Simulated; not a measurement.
# Quasiparticle gap of Cs2PbI2Cl2 (I4/mmm)

Aim: the quasiparticle gap of Cs2PbI2Cl2 (I4/mmm), starting from HSE06.

Method: HSE06, then G0W0 on it, plane waves, PAW, in the unnamed code.

### 1. The structure

It takes space group I4/mmm (No. 139, tetragonal). Conventional cell: a = 5.768 Å, b = 5.768 Å, c = 19.486 Å, α = 90.00°, β = 90.00°, γ = 90.00°. Cs has 4 Cl at 3.86 Å and 5 I at 3.94 to 4.13 Å nearest. Pb has 4 Cl at 2.88 Å and 2 I at 3.24 Å nearest. I has 1 Pb at 3.24 Å and 5 Cs at 3.94 to 4.13 Å nearest. Nearest to Cl lie 2 Pb at 2.88 Å and 4 Cs at 3.86 Å. Farther neighbours and most contacts between anions are not listed.

The cell and positions are those that the Materials Project relaxed with its own functionals (PBE, PBE+U or r2SCAN), kept fixed. Spin-orbit coupling is left out unless a step names it.

The logs state that the PAW files were generated under PBE.

### 2. HSE06 levels on the mesh and at listed points

HSE06 mixes in a quarter of exact exchange at short range.

This step: DFT, HSE06, plane waves, PAW; PAW set soft_1.

File input.yaml:

```yaml
crystal:
  lattice:
    - [-2.8838975, 2.8838975, 9.7428095]
    - [2.8838975, -2.8838975, 9.7428095]
    - [2.8838975, 2.8838975, -9.7428095]
  atoms:
    - { symbol: Cs, position: [0.368645, 0.368645, 0.0] }
    - { symbol: Cs, position: [0.631355, 0.631355, 0.0] }
    - { symbol: Pb, position: [0.0, 0.0, 0.0] }
    - { symbol: I, position: [0.166328, 0.166328, 0.0] }
    - { symbol: I, position: [0.833672, 0.833672, 0.0] }
    - { symbol: Cl, position: [0.5, 0.0, 0.5] }
    - { symbol: Cl, position: [0.0, 0.5, 0.5] }
kpoints:
  mp_grid: { grid: [4, 4, 4] }
  band_path:
    path:
      - [0.0, 0.0, 0.0]
      - [0.0, 0.0, 0.5]
      - [0.25, 0.25, 0.25]
      - [0.0, 0.5, 0.0]
      - [0.5, 0.5, -0.5]
      - [0.27190439, 0.72809561, -0.27190439]
      - [-0.27190439, 0.27190439, 0.27190439]
      - [-0.04380879, 0.04380879, 0.5]
    npoints: 1
hamiltonian:
  xc: hse06
  pseudopotentials: { kind: paw, paw: { folder: soft_1 } }
scf:
  occupations: { method: fixed }
  n_extra_bands: 6
output:
  eigenvalues: true
  write_density: true
  write_potential: true
  elf: true
  volumetric_format: npy
```

Command:

```console
$ dft run input.yaml --threads 2 --pin off --max-ram 92160MiB --backend cuda --events-out ev --progress --plain --runs-dir out --devices 1 --max-vram 13GiB
```

Numbers of over 12 decimals in the logs are rounded to 6 here.

What it wrote:

```text
basis.fft_grid_basis auto: the FFT boxes are laid along the combinations [[1, -1, 0], [0, 1, 0], [1, 0, 1]] of the cell's own vectors, 8.157, 10.562 and 5.768 Å long. The dense box has 60×72×40 points. Along the cell's own vectors, as sized, it would have 72×72×72, 2.16 times as many. Of the 16 symmetry operations that the crystal satisfies within crystal.symmetry.tolerance (time reversal apart; of a slab, those that [...]
scf.n_extra_bands = 6 over 40 filled bands (N_el = 80.0): the run solves 46 bands
GPUs: using 1 of 1 available (devices: 1).
Engine: dft, x86_64-unknown-linux-gnu
Pseudopotentials: kind: paw
Pseudopotential: Cs, paw, valence charge 9, recommended cutoff 420 eV (normal), soft_1/Cs.paw
Pseudopotential: Pb, paw, valence charge 14, recommended cutoff 420 eV (normal), soft_1/Pb.paw
Pseudopotential: I, paw, valence charge 17, recommended cutoff 420 eV (normal), soft_1/I.paw
Pseudopotential: Cl, paw, valence charge 7, recommended cutoff 420 eV (normal), soft_1/Cl.paw
Functional definition: HSE06
  parameter a = 0.25
  parameter omega = 0.11/bohr
  exchange = pbe_x - a*pbe_x_sr(omega) + a*exact_x_sr(omega)
  correlation = pbe_c
davidson cushion auto → on  (no smearing: the cushion is to keep the highest requested band from converging to the state above it; pin scf.eigensolver.cushion to override)
device memory: the entry about to start is reckoned to put 3.2 GiB on a device that reports 47.3 GiB free (of which the cap on the GPU budget leaves the run 13.0 GiB)
GPU FFT provider: cuFFT
GPU libraries: cuBLAS 13.8.2, cuFFT 12.4.0, cuSOLVER 12.3.4
Crystal: 7 atoms, lattice volume = 324.119 Å³
Basis set: ecut = 420 eV, 6401 PW (Γ), FFT grids on a1−a2, a2, a1+a3
Bands: 46, of which v1, the nominal top of the filled ones, is band 40 counted from 1 (39 counted from 0)
Symmetry: 16 space group operations
Space group: I4/mmm (ITA 139), of the structure as read, at distance tolerance 6.9e-5 Å
k-points: 13 of 64
Non-local potential: Cs, projectors of the file, l = 0: 3, l = 1: 2, l = 2: 2, l = 3: 2
Non-local potential: Pb, projectors of the file, l = 0: 2, l = 1: 2, l = 2: 2, l = 3: 1
Non-local potential: I, projectors of the file, l = 0: 2, l = 1: 2, l = 2: 2, l = 3: 1
Non-local potential: Cl, projectors of the file, l = 0: 2, l = 1: 2, l = 2: 1
PAW form: soft (Blöchl's): semilocal exchange-correlation on the pseudo side does not see the compensation charge
PAW frozen core: Cs, regenerated for the run's functional, and the local potential with it (the file was generated under x = pbe(κ = 0.804, μ = 0.219515), c = pbe(β = 0.066725))
PAW frozen core: Pb, regenerated for the run's functional, and the local potential with it (the file was generated under x = pbe(κ = 0.804, μ = 0.219515), c = pbe(β = 0.066725))
PAW frozen core: I, regenerated for the run's functional, and the local potential with it (the file was generated under x = pbe(κ = 0.804, μ = 0.219515), c = pbe(β = 0.066725))
PAW frozen core: Cl, regenerated for the run's functional, and the local potential with it (the file was generated under x = pbe(κ = 0.804, μ = 0.219515), c = pbe(β = 0.066725))
PAW one-centre angular grid: Cs, 194 points (default); XC on 96 Gauss nodes
PAW one-centre angular grid: Pb, 590 points (default); XC on 64 Gauss nodes
PAW one-centre angular grid: I, 590 points (default); XC on 96 Gauss nodes
PAW one-centre angular grid: Cl, 110 points (default); XC on 64 Gauss nodes
Initial density: superposition of atomic densities (chi_scale 0.1, normalization cell, long waves kept (reshape's long-wave potential 0.20 eV rms))
Initial wavefunctions: pseudopotential atomic-orbital guess
GPU buffer pool allocated for 172800 grid points (all kernels)
GPU transforms: local potential and band sums: pruned to the plane-wave sphere, on 60×72×40
Functional: x = pbe(κ = 0.804, μ = 0.219515), c = pbe(β = 0.066725), warm-up for x = pbe(κ = 0.804, μ = 0.219515) + 0.25 (exact − pbe) at short range (hse, ω = 0.207870 Å⁻¹), c = pbe(β = 0.066725); HSE06 as pw.x's `hse` composes it (authors' and Libxc's form: `xc: wpbeh`)
SCF iter   1: F=—  HF=-40448.964994 eV  |F-HF|=—  |Δ(HF+E_count)|=         —  Δρ=2.55e-2  dr2=8.26e0  ethr=1.00e-1  ⟨swp⟩=8.3  Hψ=1816  notcnv=0
preconditioner: auto → none  [insulator: Δε(μ)=1.108 eV  Ē_g=11.176 eV  n_scr=50 (ndim 8)  ℏωp=15.4 eV  f_vac=0.073]
SCF iter   2: F=—  HF=-40446.262814 eV  |F-HF|=—  |Δ(HF+E_count)|=    2.70e0  Δρ=1.25e-2  dr2=1.87e0  ethr=1.03e-2  ⟨swp⟩=6.4  Hψ=1783  notcnv=0  defer=4
iter 3 solved again at ethr=2.15e-4 eV; its pass at ethr=2.33e-3 eV (dr2=1.72e-1 eV) is discarded
SCF iter   3: F=—  HF=-40445.832185 eV  |F-HF|=—  |Δ(HF+E_count)|=   4.31e-1  Δρ=4.73e-3  dr2=1.75e-1  ethr=2.15e-4  ⟨swp⟩=4.2  Hψ=3016  notcnv=0  defer=4
SCF iter   4: F=—  HF=-40445.806088 eV  |F-HF|=—  |Δ(HF+E_count)|=   2.61e-2  Δρ=2.19e-3  dr2=1.48e-2  ethr=2.15e-4  ⟨swp⟩=5.6  Hψ=1608  notcnv=0  defer=2
SCF iter   5: F=—  HF=-40445.810051 eV  |F-HF|=—  |Δ(HF+E_count)|=   3.96e-3  Δρ=8.62e-4  dr2=1.83e-3  ethr=1.85e-5  ⟨swp⟩=5.0  Hψ=1704  notcnv=0  defer=2
SCF iter   6: F=-40445.811645 eV  HF=-40445.811633 eV  |F-HF|=1.26e-5  |Δ(HF+E_count)|=   1.58e-3  Δρ=1.92e-4  dr2=1.03e-4  ethr=2.28e-6  ⟨swp⟩=5.5  Hψ=1851  notcnv=0  defer=3
SCF 1 stopped early in 6 iterations: F = -40445.811645 eV  dr2 = 1.03e-4
  greatest PAW one-centre occupation: 0.999 electrons in one spin orbital (limit 2), on the I atom at site 4 (counted from 0), in its partial waves of l = 2
device memory: the entry about to start is reckoned to put 4.2 GiB (of the 4.3 GiB reckoned in all, the device holds 0.1 GiB already) on a device that reports 47.2 GiB free (of which the cap on the GPU budget leaves the run 12.9 GiB)
GPU FFT provider: cuFFT
GPU libraries: cuBLAS 13.8.2, cuFFT 12.4.0, cuSOLVER 12.3.4
Initial density: handed on by an earlier stage of this run
Initial wavefunctions: those handed on with the density
GPU buffer pool allocated for 172800 grid points (all kernels)
GPU transforms: local potential and band sums: pruned to the plane-wave sphere, on 60×72×40
Functional: x = pbe(κ = 0.804, μ = 0.219515) + 0.25 (exact − pbe) at short range (hse, ω = 0.207870 Å⁻¹), c = pbe(β = 0.066725); HSE06 as pw.x's `hse` composes it (authors' and Libxc's form: `xc: wpbeh`)
Exchange kernel: α = 0.2500, screened, ω = 0.2079 Å⁻¹, Wigner–Seitz truncation, v(0) = 1046.7486 eV·Å³, q-mesh 4×4×4, nearest image of the exchange supercell L = 23.07 Å, pair-density grid 50×72×30, without the augmentation charges, whose exchange is taken in its separable form by FFT convolution over the k-point mesh (the finest that the files' search goes to), smooth part of the exact exchange by density-matrix convolution in up to 15.52 GiB of GPU memory as planned if the GPU has room (build and FFT work areas not counted)
Frozen-core exchange: fock
SCF iter   1: F=—  HF=-40470.191137 eV  |F-HF|=—  |Δ(HF+E_count)|=         —  Δρ=2.85e-3  dr2=2.92e-2  ethr=1.28e-6  ⟨swp⟩=9.9  Hψ=3319  notcnv=0
preconditioner: auto → none  [insulator: Δε(μ)=3.283 eV  Ē_g=10.367 eV  n_scr=50 (ndim 8)  ℏωp=13.4 eV  f_vac=0.134]
SCF iter   2: F=—  HF=-40470.181763 eV  |F-HF|=—  |Δ(HF+E_count)|=   9.37e-3  Δρ=1.01e-3  dr2=3.39e-3  ethr=1.28e-6  ⟨swp⟩=5.2  Hψ=2126  notcnv=0
SCF iter   3: F=—  HF=-40470.191706 eV  |F-HF|=—  |Δ(HF+E_count)|=   9.94e-3  Δρ=3.57e-4  dr2=3.82e-4  ethr=1.28e-6  ⟨swp⟩=4.8  Hψ=1944  notcnv=0
SCF iter   4: F=—  HF=-40470.191604 eV  |F-HF|=—  |Δ(HF+E_count)|=   1.01e-4  Δρ=4.95e-5  dr2=1.50e-5  ethr=4.07e-7  ⟨swp⟩=3.0  Hψ=1440  notcnv=0
SCF iter   5: F=-40470.191700 eV  HF=-40470.191703 eV  |F-HF|=2.18e-6  |Δ(HF+E_count)|=   9.82e-5  Δρ=3.11e-5  dr2=4.08e-6  ethr=7.22e-9  ⟨swp⟩=6.2  Hψ=2399  notcnv=0
SCF 2 stopped early in 5 iterations: F = -40470.191700 eV  dr2 = 4.08e-6
hybrid outer 1: dexx = +1.195e-2 eV, tail = 3.57e-5 eV
GPU FFT provider: cuFFT
GPU libraries: cuBLAS 13.8.2, cuFFT 12.4.0, cuSOLVER 12.3.4
GPU buffer pool allocated for 172800 grid points (all kernels)
GPU transforms: local potential and band sums: pruned to the plane-wave sphere, on 60×72×40
Exchange kernel: α = 0.2500, screened, ω = 0.2079 Å⁻¹, Wigner–Seitz truncation, v(0) = 1046.7486 eV·Å³, q-mesh 4×4×4, nearest image of the exchange supercell L = 23.07 Å, pair-density grid 50×72×30, without the augmentation charges, whose exchange is taken in its separable form by FFT convolution over the k-point mesh (the finest that the files' search goes to), smooth part of the exact exchange by density-matrix convolution in up to 15.52 GiB of GPU memory as planned if the GPU has room (build and FFT work areas not counted)
Frozen-core exchange: fock
SCF iter   1: F=—  HF=-40470.191662 eV  |F-HF|=—  |Δ(HF+E_count)|=         —  Δρ=2.01e-5  dr2=1.51e-6  ethr=2.23e-7  ⟨swp⟩=3.8  Hψ=1405  notcnv=0
preconditioner: auto → none  [insulator: Δε(μ)=3.256 eV  Ē_g=10.361 eV  n_scr=50 (ndim 8)  ℏωp=13.4 eV  f_vac=0.140]
iter 2 solved again at ethr=9.61e-11 eV; its pass at ethr=1.49e-9 eV (dr2=7.69e-8 eV) is discarded
SCF iter   2: F=—  HF=-40470.191662 eV  |F-HF|=—  |Δ(HF+E_count)|=   4.40e-8  Δρ=8.66e-6  dr2=1.31e-7  ethr=9.61e-11  ⟨swp⟩=3.3  Hψ=3518  notcnv=0
SCF iter   3: F=-40470.191662 eV  HF=-40470.191662 eV  |F-HF|=1.55e-8  |Δ(HF+E_count)|=   4.60e-7  Δρ=4.20e-6  dr2=3.84e-8  ethr=9.61e-11  ⟨swp⟩=6.8  Hψ=2030  notcnv=0  defer=2
SCF 3 converged in 3 iterations: F = -40470.191662 eV  dr2 = 3.84e-8
hybrid outer 2: dexx = +4.941e-7 eV, tail = 9.32e-8 eV, Δε = 2.19e-3 eV (about 1.41e-4 eV left of the loop's levels)
the search or the solves at the SCF's close seem to have found levels that the self-consistency loop had missed (the run counts 1). By its estimate they hold under 1e-12 electrons; where the run keeps them, the occupations were computed again with them
device memory: the entry about to start is reckoned to put 1.5 GiB on a device that reports 46.0 GiB free (of which the cap on the GPU budget leaves the run 13.0 GiB)
NSCF: frozen V_eff on 8 k-points
hybrid SCF converged: 2 outer / 8 inner (+6 warm-up), last move |dexx| = 4.94e-7 eV, tail = 9.32e-8 eV
Stability not checked: this state was not tested for a lower state beside it, because the functional holds exact exchange (a hybrid, or Hartree-Fock), whose exchange loop this test does not read (fock_operator; see scf.lower_state_search)
Free energy (F): -40470.191662 eV
Frozen-core exchange: fock
Harris-Foulkes:  -40470.191662 eV  (|F-HF|=1.55e-8)
Internal energy: -40470.191662 eV  (E = F + TS)
E sigma→0 (E₀):  -40470.191662 eV
Fermi energy:    2.344163 eV
--- Per-component energies (eV) ---
  E_band       = -1254.345128
  E_kinetic    = 1200.780057
  E_local      = -7934.529059  (includes V_loc(G=0)·N_el)
  E_nonlocal   = 640.431435
  E_hartree    = 3396.939795
  E_xc         = -800.732087
  E_vxc        = -696.767380  (∫ρ·V_xc dr)
  E_exx        = -194.547929  (= α·E_x^exact, valence–valence)
  E_paw        = -31423.900842  (= ΣΔE_a)
  E_vpaw       = -869.040817  (= ΣTr[D̂ρ^β])
  E_aug_tail   = -0.004848  (compensation charges beyond the density's cutoff)
  E_ewald      = -5353.706020
  E_core_change = -0.922163  (= ΣΔE_core)
  E_smearing   = -0.000000  (= −TS)
  E_closure    = 0.000000  (closes the sum)
  Σ components = -40470.191662   (vs F -40470.191662, Δ=-7.28e-12)
--- Band table (eV; the first three rows and the last of 13) ---
  k-point 0: bands = [... 36 lower, 1.4378, 1.5688, 1.6600, 1.6600, 7.1168, 7.4031, 8.0976, 8.2659, ... 2 higher]
  k-point 1: bands = [... 36 lower, 1.3765, 1.4065, 1.5837, 1.8431, 7.0153, 7.3090, 7.3437, 8.1548, ... 2 higher]
  k-point 2: bands = [... 36 lower, 1.3175, 1.4884, 1.6281, 2.3442, 5.5991, 5.7033, 6.5999, 8.7880, ... 2 higher]
  k-point 12: bands = [... 36 lower, 1.4725, 1.6208, 1.6208, 1.8639, 6.9138, 7.7275, 7.8731, 7.9362, ... 2 higher]
```

Run time: 1.7 min. Hardware: 1 × NVIDIA H100 80GB HBM3 (shared by 6 runs) with 2 threads of AMD EPYC 7R13 (Zen 3), shared host; peak memory 2.8 GiB; 2.3 min of CPU time.

The column dr2 measures how far the density is from self-consistency, as an energy; F and HF (Harris–Foulkes) agree once it is small.

This step gave:

| Property | Result |
| --- | --- |
| gap | 3.255 eV |
| valence top at | X |
| conduction bottom at | X |
| least direct gap | 3.255 eV |
| exact-exchange fraction | 0.25 |

Over mesh and listed points the gap is 3.255 eV, direct, at k = (0.000, 0.000, 0.500).

Valence density in the ac plane of the conventional cell at fractional y = 0.000, with atoms of Cs and Pb and I and Cl within 0.2 Å of it. It is the smooth field of the valence electrons, not physical close to the nuclei.

Ten steps, logarithmic in the rise over the least value, from '0' (0.00 × 1e0 e/Å³) to '9' (9.72 × 1e0 e/Å³), each cell a mean:
```
8752235555422367
3211011222100123
4321000000001234
9853100000012479
9743100000012368
3221000000000123
1000000000000001
4431000000001234
2453100000002453
4542100000001344
2210012333210112
0000135556421000
0000135555421000
3321011222100123
4543100000002454
3543100000002454
3321000000000123
1000000000000001
4321000000001233
9853100000012479
9743100000012368
3321000000001123
4321112333211134
8753235555432468
```
Columns run along a (5.8 Å), rows up along c (19.5 Å), edges of the conventional cell, whose origin can differ from the input's. Atoms in or near the plane, at fractional coordinates: Cs at (0.00, 0.37), Cs at (0.00, 0.63), Pb at (0.00, 0.00), I at (0.00, 0.17), I at (0.00, 0.83), Cl at (0.50, 0.50), Cl at (0.50, 0.00).

ELF in the ac plane of the conventional cell at fractional y = 0.000, with atoms of Cs and Pb and I and Cl within 0.2 Å of it. It is the smooth field of the valence electrons, not physical close to the nuclei.

Ten even steps from '0' (0.00) to '9' (0.88), each cell a mean:
```
2342279879841342
3321025776310133
6776310000025676
3468851000378753
4578851000378864
7776420000135777
2110000000000112
9875100000003689
3799500000027995
7997200111015998
7531147888620246
0002699769984000
0001599889973000
8752135776411368
6898300000016997
5899400000027996
8763100000002577
2211000000000122
7787530000146887
3468862000478853
4478741000268854
6664200111013566
3321136887520233
1342379768952441
```
Columns run along a (5.8 Å), rows up along c (19.5 Å), edges of the conventional cell, whose origin can differ from the input's. Atoms in or near the plane, at fractional coordinates: Cs at (0.00, 0.37), Cs at (0.00, 0.63), Pb at (0.00, 0.00), I at (0.00, 0.17), I at (0.00, 0.83), Cl at (0.50, 0.50), Cl at (0.50, 0.00).

(Continued in part 2 of 2.)

[Paths, hosts, dates, memory and timing lines, banners, echoed tables and standing remarks are left out of the program output.]

[Logs are printed without paths, hosts, clocks, repeated set-up lines and the standing remarks that a program may print on its own settings, such as how far it seeks lower states.]

[Runs of the session that timed out or met a known fault of the program may be left out.]

[Cells called generated may have been cut or substituted from an entry of the Crystallography Open Database or the Materials Project.]

[Hosts, paths, dates, database ids (printed as entryN), source tags and the programs' standing remarks are cut or masked in the printed files.]

[Where an RPA ε∞ is given, it is that of the G0W0 mesh and is not shown converged in it. Names of k-points follow the symmetry that the program found, which can be lower than the space group named. Band edges on a path are those of the sampled points; other points can move an edge, and change direct to indirect where valleys lie close.]

[Hybrid gaps are those of their k-mesh and are not shown converged in it.]
